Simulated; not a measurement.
# Angle-resolved view of monolayer T-TiS2, strain -2 %

Wanted: the bands by layer, the work function or ionisation potential, and valence spectra of monolayer T-TiS2, strain -2 %.

Method: DFT, PBEsol, plane-wave PAW, scalar-relativistic; PAW set soft_1.

### Step 1. Starting point

The cell holds 3 atoms: 2 S and 1 Ti. Cell: a = 3.344 Å, b = 3.344 Å, c = 17.848 Å, α = 90.0°, β = 90.0°, γ = 120.0°. It derives from TiS2. How the cell was made: sheets cut from a layered crystal; 1 sheet; biaxial strain (%): -2. Regions: L1, 1 atom (1 S); L2, 1 atom (1 Ti); L3, 1 atom (1 S). Vacuum lies along c.

Structure file:

```cif
data_structure
_symmetry_space_group_name_H-M 'P 1'
_symmetry_Int_Tables_number 1
_cell_length_a 3.3438
_cell_length_b 3.3438
_cell_length_c 17.8475
_cell_angle_alpha 90.000
_cell_angle_beta 90.000
_cell_angle_gamma 120.000
_cell_volume 172.81
loop_
_atom_site_label
_atom_site_type_symbol
_atom_site_fract_x
_atom_site_fract_y
_atom_site_fract_z
_atom_site_occupancy
S1 S 0.33333 0.66667 0.57977 1
Ti2 Ti 0.00000 0.00000 0.50000 1
S3 S 0.66667 0.33333 0.42023 1
```

### Step 2. Relaxation

The cut or typed positions aren't at rest, and spectra shift with geometry, so the relaxation comes first. A dispersion term is on.

Input file input.yaml:

```yaml
crystal:
  lattice:
    - [3.34376, 0.0, 0.0]
    - [-1.67188, 2.8957811044, 0.0]
    - [0.0, 0.0, 17.8475]
  atoms:
    - { symbol: S, position: [0.333333333, 0.666666667, 0.579773077] }
    - { symbol: Ti, position: [0.0, 0.0, 0.5] }
    - { symbol: S, position: [0.666666667, 0.333333333, 0.420226923] }
kpoints:
  mp_grid: { grid: [6, 6, 1] }
scf:
  occupations: { method: fermi_dirac, width: 0.02 }
  n_extra_bands: 8
hamiltonian:
  xc: pbesol
  pseudopotentials: { kind: paw, paw: { folder: soft_1 }, xc_functional: pbe }
  dispersion: d3bj
output:
  forces: true
  write_potential: true
  volumetric_format: []
relax:
  f_tol: 0.03
  max_steps: 45
```

The run is started by

```bash
$ dft run input.yaml --threads 4 --pin off --max-ram 11264MiB --backend cpu --events-out ev --progress --plain --runs-dir out
```

Numbers of over 12 decimals in the logs are rounded to 6 here.

Log:

```text
scf.n_extra_bands = 8 over 12 filled bands (N_el = 24.0): the run solves 20 bands
Engine: dft, x86_64-unknown-linux-gnu
Pseudopotentials: kind: paw
Pseudopotential: S, paw, valence charge 6, recommended cutoff 420 eV (normal), soft_1/S.paw
Pseudopotential: Ti, paw, valence charge 12, recommended cutoff 420 eV (normal), soft_1/Ti.paw
Functional definition: PBEsol
  exchange = pbesol_x
  correlation = pbesol_c
Crystal: 3 atoms, lattice volume = 172.814 Å³
Basis set: ecut = 420 eV, 3383 PW (Γ), exchange–correlation on 48×48×240 points (8 copies of the dense FFT grid, shifted against one another)
Bands: 20, of which v1, the nominal top of the filled ones, is band 12 counted from 1 (11 counted from 0)
Symmetry: 12 space group operations
Space group: P-3m1 (ITA 164), of the structure as read, at distance tolerance 5.6e-5 Å
k-points: 7 of 36
Non-local potential: S, projectors of the file, l = 0: 2, l = 1: 2, l = 2: 1
Non-local potential: Ti, projectors of the file, l = 0: 3, l = 1: 2, l = 2: 3, l = 3: 1
PAW form: soft (Blöchl's): semilocal exchange-correlation on the pseudo side does not see the compensation charge
PAW frozen core: S, regenerated for the run's functional, and the local potential with it (the file was generated under x = pbe(κ = 0.804, μ = 0.219515), c = pbe(β = 0.066725))
PAW frozen core: Ti, regenerated for the run's functional, and the local potential with it (the file was generated under x = pbe(κ = 0.804, μ = 0.219515), c = pbe(β = 0.066725))
PAW one-centre angular grid: S, 110 points (default); XC on 64 Gauss nodes
PAW one-centre angular grid: Ti, 590 points (default); XC on 64 Gauss nodes
Initial density: superposition of atomic densities (neutral atoms: chi_scale 0, normalization atom)
Initial wavefunctions: pseudopotential atomic-orbital guess
Functional: x = pbesol(κ = 0.804, μ = 0.123457), c = pbesol(β = 0.046)
SCF iter   1: F=—  HF=-4249.225938 eV  |F-HF|=—  |Δ(HF+E_count)|=         —  Δρ=3.98e-2  dr2=3.43e0  ethr=3.10e-3  ⟨swp⟩=10.6  Hψ=1068  notcnv=0
preconditioner: auto → none  [insulator: Δε(μ)=0.671 eV  Ē_g=10.149 eV  σ=0.020 eV  W_gap=1.00  n_scr=10 (ndim 8)  ℏωp=11.3 eV  f_vac=0.627  D(μ)=0.00/eV (n_scr^D=0)  ε∞_Penn≈2.2]
SCF iter   2: F=—  HF=-4249.326597 eV  |F-HF|=—  |Δ(HF+E_count)|=   1.01e-1  Δρ=5.76e-2  dr2=1.03e1  ethr=3.10e-3  ⟨swp⟩=4.0  Hψ=392  notcnv=0  defer=21  recentre
preconditioner: auto → LDOS  [insulator: Δε(μ)=0.109 eV  Ē_g=8.889 eV  σ=0.020 eV  W_gap=0.81  n_scr=10 (ndim 8)  ℏωp=11.3 eV  f_vac=0.638  D(μ)=2.87/eV (n_scr^D=8)  ε∞_Penn≈2.6  β→1.0]
SCF iter   3: F=—  HF=-4248.474989 eV  |F-HF|=—  |Δ(HF+E_count)|=   8.52e-1  Δρ=1.93e-2  dr2=8.08e-1  ethr=3.10e-3  ⟨swp⟩=3.1  Hψ=285  notcnv=0  defer=21
SCF iter   4: F=—  HF=-4248.303476 eV  |F-HF|=—  |Δ(HF+E_count)|=   1.72e-1  Δρ=2.03e-3  dr2=1.08e-2  ethr=3.10e-3  ⟨swp⟩=2.9  Hψ=261  notcnv=0  defer=21
SCF iter   5: F=—  HF=-4248.303508 eV  |F-HF|=—  |Δ(HF+E_count)|=   3.21e-5  Δρ=7.04e-4  dr2=7.04e-4  ethr=4.52e-5  ⟨swp⟩=2.7  Hψ=264  notcnv=0  defer=21
SCF iter   6: F=—  HF=-4248.303422 eV  |F-HF|=—  |Δ(HF+E_count)|=   8.56e-5  Δρ=1.27e-4  dr2=1.82e-5  ethr=9.38e-8  ⟨swp⟩=12.4  Hψ=1209  notcnv=0
SCF iter   7: F=-4248.303437 eV  HF=-4248.303438 eV  |F-HF|=1.19e-6  |Δ(HF+E_count)|=   1.59e-5  Δρ=3.05e-5  dr2=2.09e-6  ethr=7.59e-8  ⟨swp⟩=12.9  Hψ=1020  notcnv=0
SCF 1 converged in 7 iterations: F = -4248.303437 eV  dr2 = 2.09e-6
  greatest PAW one-centre occupation: 0.998 electrons in one spin orbital (limit 2), on the Ti atom at site 1 (counted from 0), in its partial waves of l = 0
relax step   1: F+E_penalty+E_count = -4248.30343687 eV  Δ(F+E_penalty+E_count) = +0.000e0 eV  max|allowed force component| = 7.542e-2 eV/Å  Δτ_max = 0.0000 Å  (7 SCF iters, dr2 threshold 2.25e-5 eV, accepted)
Initial density: handed on by an earlier stage of this run
Initial wavefunctions: those handed on with the density
iter 1 solved again at ethr=2.53e-6 eV; its pass at ethr=3.10e-3 eV (dr2=6.07e-4 eV) is discarded
SCF iter   1: F=—  HF=-4248.303995 eV  |F-HF|=—  |Δ(HF+E_count)|=         —  Δρ=3.73e-4  dr2=6.09e-4  ethr=2.53e-6  ⟨swp⟩=2.4  Hψ=503  notcnv=0  defer=19
preconditioner: auto → LDOS  [insulator: Δε(μ)=0.156 eV  Ē_g=9.356 eV  σ=0.020 eV  W_gap=0.66  n_scr=10 (ndim 8)  ℏωp=11.3 eV  f_vac=0.641  D(μ)=1.86/eV (n_scr^D=6)  ε∞_Penn≈2.5  β→1.0]
SCF iter   2: F=—  HF=-4248.303920 eV  |F-HF|=—  |Δ(HF+E_count)|=   7.45e-5  Δρ=2.42e-4  dr2=2.06e-4  ethr=2.53e-6  ⟨swp⟩=2.0  Hψ=164  notcnv=0  defer=19
SCF iter   3: F=—  HF=-4248.303905 eV  |F-HF|=—  |Δ(HF+E_count)|=   1.51e-5  Δρ=4.45e-5  dr2=6.92e-6  ethr=8.59e-7  ⟨swp⟩=2.3  Hψ=163  notcnv=0  defer=19
SCF iter   4: F=—  HF=-4248.303849 eV  |F-HF|=—  |Δ(HF+E_count)|=   5.63e-5  Δρ=9.50e-6  dr2=2.68e-7  ethr=2.88e-8  ⟨swp⟩=1.9  Hψ=163  notcnv=0  defer=19
SCF iter   5: F=-4248.303849 eV  HF=-4248.303849 eV  |F-HF|=3.10e-8  |Δ(HF+E_count)|=   2.34e-7  Δρ=2.79e-6  dr2=1.35e-8  ethr=4.17e-10  ⟨swp⟩=11.7  Hψ=889  notcnv=0
SCF 2 converged in 5 iterations: F = -4248.303849 eV  dr2 = 1.35e-8
relax step   2: F+E_penalty+E_count = -4248.30384902 eV  Δ(F+E_penalty+E_count) = -4.121e-4 eV  max|allowed force component| = 1.247e-2 eV/Å  Δτ_max = 0.0066 Å  (5 SCF iters, accepted)
NSCF: frozen V_eff on 7 k-points
the band table was solved once a step of the walk had ended and its energy, with any forces and stress, was formed, with the checks that follow a solve (1380 applications of the Hamiltonian). They found nothing against the state; the energy, forces and stress were not computed again (output.eigenvalues in the input reference)
WARN: The input density's exchange-correlation potential varies sharply where the density is thin. Do not read a vacuum level from v_tot or v_xc, or from such a field of the output density. On a cell that repeats whose density bears no net charge and no dipole along the vacuum's axis use v_es (v_loc + v_h of the components); under efield.dipole_correction with no amplitude use v_es + v_field, which holds any external [...]
SCF converged after 5 iterations
Free energy (F): -4248.303849 eV
Harris-Foulkes:  -4248.303849 eV  (|F-HF|=3.10e-8)
Internal energy: -4248.301695 eV  (E = F + TS)
E sigma→0 (E₀):  -4248.302772 eV
Entropy (-TS):   -0.002154 eV (-0.718 meV/atom)
Fermi energy:    -1.279383 eV
--- Per-component energies (eV) ---
  E_band       = -431.484215
  E_kinetic    = 490.478010
  E_local      = -10982.069607  (includes V_loc(G=0)·N_el)
  E_nonlocal   = 129.960611
  E_hartree    = 5215.712849
  E_xc         = -291.581795
  E_vxc        = -310.499323  (∫ρ·V_xc dr)
  E_paw        = -2200.572450  (= ΣΔE_a)
  E_vpaw       = -190.781387  (= ΣTr[D̂ρ^β])
  E_aug_tail   = -0.000075  (compensation charges beyond the density's cutoff)
  E_ewald      = 3390.146790
  E_disp       = -0.639312  (pairwise vdW)
  E_core_change = 0.263283  (= ΣΔE_core)
  E_smearing   = -0.002154  (= −TS)
  E_closure    = -0.000000  (closes the sum)
  Σ components = -4248.303849   (vs F -4248.303849, Δ=0.00e0)
--- Forces (eV/Å), atoms counted from 1 ---
  atom   1  S      0.00000000     0.00000000    -0.01247423
  atom   2  Ti     0.00000000     0.00000000     0.00000000
  atom   3  S      0.00000000    -0.00000000     0.01247423
  max |Σ_I F_I| component: 3.47e-18 eV/Å
--- Band table (eV; the first three rows and the last of 7) ---
  k-point 0: bands = [... 8 lower, -3.9982, -2.8403, -1.1292, -1.1292, -0.7654, -0.7654, -0.2157, 2.5287, ... 4 higher]
  k-point 1: bands = [... 8 lower, -3.9010, -3.1000, -2.3274, -2.0881, -0.6987, 0.1087, 0.3057, 1.7732, ... 4 higher]
  k-point 2: bands = [... 8 lower, -4.6661, -3.9042, -2.8270, -2.5884, -1.1185, 0.4026, 0.6962, 2.2790, ... 4 higher]
  k-point 6: bands = [... 8 lower, -5.4683, -4.0776, -3.7650, -3.7650, 0.0261, 0.4511, 0.4511, 2.1394, ... 4 higher]
--- Relaxed structure (2 steps of the walk, 2 accepted, 0 SCFs on fresh bases) ---
  F+E_penalty+E_count = -4248.30384902 eV   max|allowed force component| = 1.247e-2 eV/Å
  atoms:
    - { symbol: S, position: [0.333333, 0.666667, 0.580142] }
    - { symbol: Ti, position: [0, 0, 0.500000] }
    - { symbol: S, position: [0.666667, 0.333333, 0.419858] }
```

The job ended after 1.9 s (4 threads of Intel Xeon at 2.70GHz, shared host; peak memory 0.45 GiB; 5.5 s of CPU time).

Relaxation path:

| step | energy less that of the first step (eV) | largest force component (eV/Å) |
| --- | --- | --- |
| 1 | 0.0000 | 0.0754 |
| 2 | -0.0004 | 0.0125 |

The run keeps the 12 symmetry operations that it works with, so distortions that break them were not tested.

Final coordinates:

```xyz
3
Lattice="3.3438 0.0000 0.0000 -1.6719 2.8958 0.0000 0.0000 0.0000 17.8475" Properties=species:S:1:pos:R:3
S     0.0000    1.9305   10.3541
Ti    0.0000    0.0000    8.9238
S     1.6719    0.9653    7.4934
```

Numbers from this step:

```yaml
free_energy: -4248.3038 eV
energy_at_zero_smearing: -4248.3028 eV
smearing_term_ts: 0.002154 eV
fermi_energy: -1.279 eV
symmetry_operations: 12
work_function_upper_face: 5.746 eV
work_function_lower_face: 5.746 eV
```

From the first step to the last the energy fell by 0.000 eV, and the largest move was 0.007 Å (S1 and 1 other atom alike).

### Step 3. Bands by layer

The main run: bands along the zone's path, the projected DOS and the planar potential.

Input file input.yaml:

```yaml
crystal:
  lattice:
    - [3.3437600001, 0.0, 0.0]
    - [-1.6718800001, 2.8957811043, 0.0]
    - [0.0, 0.0, 17.8475]
  atoms:
    - { symbol: S, position: [0.3333333333, 0.6666666667, 0.5801420582] }
    - { symbol: Ti, position: [0.0, 0.0, 0.5] }
    - { symbol: S, position: [0.6666666667, 0.3333333333, 0.4198579418] }
kpoints:
  mp_grid: { grid: [12, 12, 1] }
scf:
  occupations: { method: fermi_dirac, width: 0.02 }
  n_extra_bands: 8
hamiltonian:
  xc: pbesol
  pseudopotentials: { kind: paw, paw: { folder: soft_1 }, xc_functional: pbe }
output:
  forces: true
  write_potential: true
  volumetric_format: []
  dos:
    projected: true
    de: 0.05
    e_range: [-30, 12]
    method: { smearing: { sigma: 0.12, scheme: gaussian } }
  eigenstates:
    kpoints:
      - [0.33333333, 0.33333333, 0.0]
      - [0.31666667, 0.31666667, 0.0]
      - [0.3, 0.3, 0.0]
      - [0.28333333, 0.28333333, 0.0]
      - [0.26666667, 0.26666667, 0.0]
      - [0.25, 0.25, 0.0]
      # [... 40 more points ...]
      - [0.36666667, 0.26666667, 0.0]
      - [0.35, 0.3, 0.0]
    e_range: [-8.0, 6.0]
    unfold:
      supercell_matrix: [[1, 0, 0], [0, 1, 0], [0, 0, 1]]
      layers:
        axis: 3
        edges: [0.195737, 0.439893, 0.466382, 0.533618, 0.560107, 0.804263]
```

Log:

```text
[...]
Crystal: 3 atoms, lattice volume = 172.814 Å³
Basis set: ecut = 420 eV, 3383 PW (Γ), exchange–correlation on 48×48×240 points (8 copies of the dense FFT grid, shifted against one another)
Bands: 20, of which v1, the nominal top of the filled ones, is band 12 counted from 1 (11 counted from 0)
Symmetry: 12 space group operations
[...]
k-points: 19 of 144
[...]
SCF iter   1: F=—  HF=-4248.599209 eV  |F-HF|=—  |Δ(HF+E_count)|=         —  Δρ=3.94e-2  dr2=3.37e0  ethr=3.10e-3  ⟨swp⟩=10.9  Hψ=3054  notcnv=0
[...]
SCF iter   8: F=-4247.685462 eV  HF=-4247.685462 eV  |F-HF|=2.11e-8  |Δ(HF+E_count)|=   6.13e-8  Δρ=5.08e-6  dr2=4.59e-8  ethr=4.17e-10  ⟨swp⟩=19.6  Hψ=3707  notcnv=0
SCF 1 converged in 8 iterations: F = -4247.685462 eV  dr2 = 4.59e-8
[...]
NSCF: frozen V_eff on 48 k-points
SCF converged after 8 iterations
Free energy (F): -4247.685462 eV
[...]
Internal energy: -4247.684415 eV  (E = F + TS)
E sigma→0 (E₀):  -4247.684938 eV
Entropy (-TS):   -0.001046 eV (-0.349 meV/atom)
Fermi energy:    -1.299435 eV
[...]
--- Forces (eV/Å), atoms counted from 1 ---
  atom   1  S     -0.00000000     0.00000000    -0.05350345
  atom   2  Ti    -0.00000000    -0.00000000     0.00000000
  atom   3  S      0.00000000    -0.00000000     0.05350345
  max |Σ_I F_I| component: 1.85e-17 eV/Å
--- Band table (eV; the first three rows and the last of 19) ---
  k-point 0: bands = [... 8 lower, -3.9891, -2.8267, -1.1038, -1.1038, -0.7780, -0.7780, -0.2274, 2.5316, ... 4 higher]
  k-point 1: bands = [... 8 lower, -3.9588, -2.5845, -1.8845, -1.5642, -0.6040, -0.3354, -0.0216, 2.2119, ... 4 higher]
  k-point 2: bands = [... 8 lower, -3.8910, -3.0836, -2.3125, -2.0743, -0.7072, 0.1062, 0.2978, 1.7705, ... 4 higher]
  k-point 18: bands = [... 8 lower, -5.4497, -4.0569, -3.7572, -3.7572, 0.0100, 0.4413, 0.4413, 2.1313, ... 4 higher]
```

It took 4 s on 4 threads; peak memory 0.51 GiB.

In the SCF lines HF is the Harris–Foulkes energy and dr2 the Hartree energy of the density residual, in eV; the loop may stop once dr2 is under the threshold and the program's other checks hold. Hψ counts applications of the Hamiltonian.

This step gave:

* free energy: -4247.6855 eV
* energy at zero smearing: -4247.6849 eV
* smearing term TS: 0.001046 eV
* Fermi energy: -1.299 eV
* zero of energy: Fermi level
* share of occupied states in no projected shell: 0.0099 of the occupied states in the window
* DOS at the Fermi level: 0.569 states/eV/cell
* work function, upper face: 5.761 eV
* work function, lower face: 5.761 eV

A(k,E), total over k along the path and E. Zero: Fermi level.

Ten even steps from '_' (0.01 eV⁻¹) to '@' (3.70 eV⁻¹), each cell a mean:
```
====--::::::==####==::______::========::__________..========
____..::----..__________________....________________________
..::::----==--::..________________..::--============--::::..
%%%%##**++----==++==::______..==####**++============++**%%%%
--====++++========**##++==++##++::..________________..--====
________..::------==++%%@@%%++====--..____________----..____
____________________..**@@**..____..--========--==..________
__________________..**==..--**--..__________________________
__________..--==++##==______--**####==..........____________
________----::::==++--======--==..::++##**========..________
__..----::..==----..____..____..--____..::======++##==::..__
@@%%++::==##++==--------==------==**==--------::::::++##%%@@
====**@@%%::::==::::++++++++++--..----..--++****####%%++====
__..==::::====..----..______..----..--==--..________..--::__
++==....--**####--______________::**##====--::::::::::::==++
%%%%####**::....--==--......::==--....==::::::::::::--==**%%
____..______________..::----..__________::--..____..--==..__
__________________________________________..--------..______
____________________________________________________________
____________________________________________________________
____________________________________________________________
____________________________________________________________
```
Columns: k along the path (Å⁻¹) from 0 to 2.96; rows upwards: E (eV) from -7.7 to 3.36.

A(k,E), top over k along the path and E. Zero: Fermi level.

Ten even steps from '_' (0.00 eV⁻¹) to '@' (1.08 eV⁻¹), each cell a mean:
```
::::........::====--..______..--::::::..__________..::::::::
______........______________________________________________
____________..________________________....__________________
::::::::......::::::..______..::----::..______________....::
____........::::::----::::::--::..____________________....__
____________........::------::......______________....______
______________________++@@**..______....::::::::::__________
__________________..++==..--++--____________________________
__________..--==++##==______--**####==..........____________
______..--==::::==++--==========..::++%%**++======..________
__..--==::..----==..____..______--____..--======++##++::..__
%%%%++::==**==--::::..::::::..::--++--::::::::::::::++##%%%%
++++**@@##::::--....----------....::--..::==++++****##**++++
__..==::::====..::::..________::::..--==--..________..--::__
++==....--******::______________..++**====--::::::::::::==++
%%######**::..__::--::......::----....--::::----------==**%%
____..______________..::::::..__________::--..____..--==..__
__________________________________________..--------..______
____________________________________________________________
____________________________________________________________
____________________________________________________________
____________________________________________________________
```
Columns: k along the path (Å⁻¹) from 0 to 2.96; rows upwards: E (eV) from -7.7 to 3.36.

(Part 1 of 2 ends here.)

[Logs are printed without paths, hosts, clocks, repeated set-up lines and the standing remarks that a program may print on its own settings, such as how far it seeks lower states.]

[Hosts, paths, dates, database ids (printed as entryN), source tags and the programs' standing remarks are cut or masked in the printed files.]

[Maps of the electrostatic potential energy from the program leave out the sawtooth potential of an applied field or a dipole correction, so their vacuum need not be flat; work functions include it.]
